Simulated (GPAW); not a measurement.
Records of electronic-structure calculations.

```cif
data_nbco2
_symmetry_space_group_name_H-M 'Fd-3m:1'
_symmetry_Int_Tables_number 227
_cell_length_a 6.7740
_cell_length_b 6.7740
_cell_length_c 6.7740
_cell_angle_alpha 90.000
_cell_angle_beta 90.000
_cell_angle_gamma 90.000
_cell_volume 310.84
loop_
_atom_site_label
_atom_site_type_symbol
_atom_site_symmetry_multiplicity
_atom_site_Wyckoff_symbol
_atom_site_fract_x
_atom_site_fract_y
_atom_site_fract_z
_atom_site_occupancy
Nb1 Nb 8 a 0.25000 0.25000 0.25000 1
Co1 Co 16 d 0.37500 0.62500 0.37500 1
_calc_subject 'Core-hole calculation of the Nb L₃ edge in NbCo2 (Fd-3m)'
_calc_method 'X-ray absorption from dipole matrix elements to empty bands, plane-wave PAW LDA (and 1 further level or step)'
_calc_program 'GPAW 26.7.0'
_calc_settings_of_one_run 'absorber element Nb, edge L3, core hole XCH, cutoff 430 eV, 6×6×6 k-mesh, smearing width 0.1 eV, collinear spin, charge keyword -1 e, hole distance 4.79 Å, k mesh spectrum 7×7×7, empty bands 79, core width tabulated 1.66 eV, starting moments 0 0 3 3 3 3 μB'
_calc_cost '4 runs, 3.8 min in all on 4 MPI ranks of Intel Xeon Platinum 8488C (Sapphire Rapids), shared host (the runs of this entry)'
_calc_notes 'Only the L₃ part is meant: spin–orbit coupling of the core level isn’t computed and the L₂ copy isn’t added. The script folds with a Gaussian, whereas the core hole’s own line is a Lorentzian, so the onset is too steep and the first peak too high. The holes are only 4.8 Å apart, so the shape is probably not converged with cell size; no larger cell was run here. The structure is a published determination, not relaxed.'
_calc_absorber_and_edge 'Nb L₃, atom 1 of the ground-state input (counted from 1)'
_calc_surroundings '12 Co at 2.81 Å and 4 Nb at 2.93 Å (16-fold, site symmetry -43m)'
_calc_highest_intensity_below_24_ev '2.2 eV above the zero, height 2.98'
```

[Logs are printed without paths, hosts, clocks, repeated set-up lines and the standing remarks that a program may print on its own settings, such as how far it seeks lower states.]

[Hosts, paths, dates, database ids (printed as entryN), source tags and the programs' standing remarks are cut or masked in the printed files.]

[Lists of maxima count a maximum above −3 eV only where it reaches 4 % of the highest in the window and stands out from its surroundings by 2 % of it (1.5 % where it reaches 55 %); shoulders and weaker maxima are passed over, and of the rest the first, up to two pre-edge ones and the few strongest are named.]
